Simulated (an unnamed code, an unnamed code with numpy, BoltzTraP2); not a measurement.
## AlN: |S| of holes against n = N_ionised, fitted and tested on a withheld row

System: AlN, 1 Al and 1 N in the cell, space group Fm-3m. Cell as run: a = 2.836, b = 2.836, c = 2.836 Å, angles 60.0, 60.0, 60.0°, 2 atoms. From the study “AlN: polar coupling, polarons and model mobilities”.

Method: DFT LDA, scalar-relativistic, plane waves, PAW (unnamed code). Settings shared by all rows: cutoff 420 eV. The relaxation-time mobilities include in-scattering, computed again from the inputs after a first pass without it. The continuum model cannot tell whether a carrier traps itself on a few atoms, as holes do in many halides and oxides. Two models stand side by side: the polaron model dresses the carrier and counts polar modes alone, while the relaxation-time model keeps the bare mass and adds acoustic and impurity scattering, so their mobilities need not agree. Hellwarth's formula also reads low where kT is well under the phonon energy, by about 3kT/2ħω. These are closed-form models on parabolic, isotropic bands, good for trends.

Parabolic valleys; elastic rates added, polar scattering with in-scattering (Rode's ladder).

Results; the value marked ? is withheld:

| n = N_ionised (cm⁻³) | \|S\| of holes (μV/K) |
| --- | --- |
| 1.000e15 | ? |
| 1.000e16 | 997 |
| 1.000e17 | 801 |
| 1.000e18 | 612 |
| 1.000e19 | 426 |
| 1.000e20 | 228 |

Q: What |S| of holes should the row at n = N_ionised = 1.000e15 cm⁻³ hold? Fit a suitable law to the other rows.

**Law.** For a non-degenerate semiconductor the Seebeck coefficient moves by (k/e) ln 10 = 198 μV/K for each decade of carriers, a straight line in log10 n. Only rows with |S| over 200 μV/K (a picked bound, near the onset of degeneracy) and past any maximum of |S| are used. In symbols, S = c0 + c1 log10 n, with |S| of holes in μV/K.

**Fit.** Least squares on 5 rows: the means are 18 for log10 n and 612.8 for the value; the sums about the means are Sxx = 10 and Sxy = -1913. So c1 = Sxy/Sxx = -191.3 and c0 = 612.8 − c1 × 18 = 4056.2.

| n = N_ionised (cm⁻³) | log10 n | computed | fit | computed − fit |
| --- | --- | --- | --- | --- |
| 1.000e16 | 16 | 997 | 995.4 | 1.6 |
| 1.000e17 | 17 | 801 | 804.1 | -3.1 |
| 1.000e18 | 18 | 612 | 612.8 | -0.8 |
| 1.000e19 | 19 | 426 | 421.5 | 4.5 |
| 1.000e20 | 20 | 228 | 230.2 | -2.2 |

The slope is -191 μV/K a decade, 96 % of the non-degenerate 198.

**Prediction.** At n = N_ionised = 1.000e15 cm⁻³, log10 n = 15, so the law predicts 1186.7 μV/K. The computed value is 1195 μV/K, 8.3 above the prediction (0.7 % of it). The row lies beyond the fitted rows, so this is an extrapolation. The miss is 3 times the rms residual of the fit, 2.8.

Measured cost of this study's runs, whether or not they are used above (LDA, AlN, 2 atoms), all on 2 threads of Arm Neoverse V2, shared host:

| program | run | k-mesh | cutoff | dense mesh | runs | wall time |
| --- | --- | --- | --- | --- | --- | --- |
| unnamed code | SCF | 8×8×8 | 420 eV | – | 2 | 0.78 to 1.5 s each |
| unnamed code | cell relaxation | 8×8×8 | 420 eV | – | 1 | 0.99 s |
| unnamed code | cell relaxation | 10×10×10 | 420 eV | – | 2 | 0.65 to 1.1 s each |
| unnamed code | SCF | 10×10×10 | 420 eV | – | 1 | 0.89 s |
| unnamed code | SCF, dense-mesh levels and bands, from a saved state | 10×10×10 | 420 eV | 24×24×24 | 1 | 1.5 s |
| unnamed code | SCF and states at listed k-points, from a saved state | 10×10×10 | 420 eV | – | 1 | 0.74 s |
| BoltzTraP2 | BoltzTraP2 interpolation and integration | – | – | 24×24×24 | 1 | 7.8 s |
| unnamed code | SCF and states at listed k-points | 8×8×8 | 420 eV | – | 6 | 0.42 to 0.9 s each |
| unnamed code | DFPT phonons | 10×10×10 | 420 eV | – | 1 | 9.5 s |

[Hosts, paths, dates, database ids (printed as entryN), source tags and the programs' standing remarks are cut or masked in the printed files.]
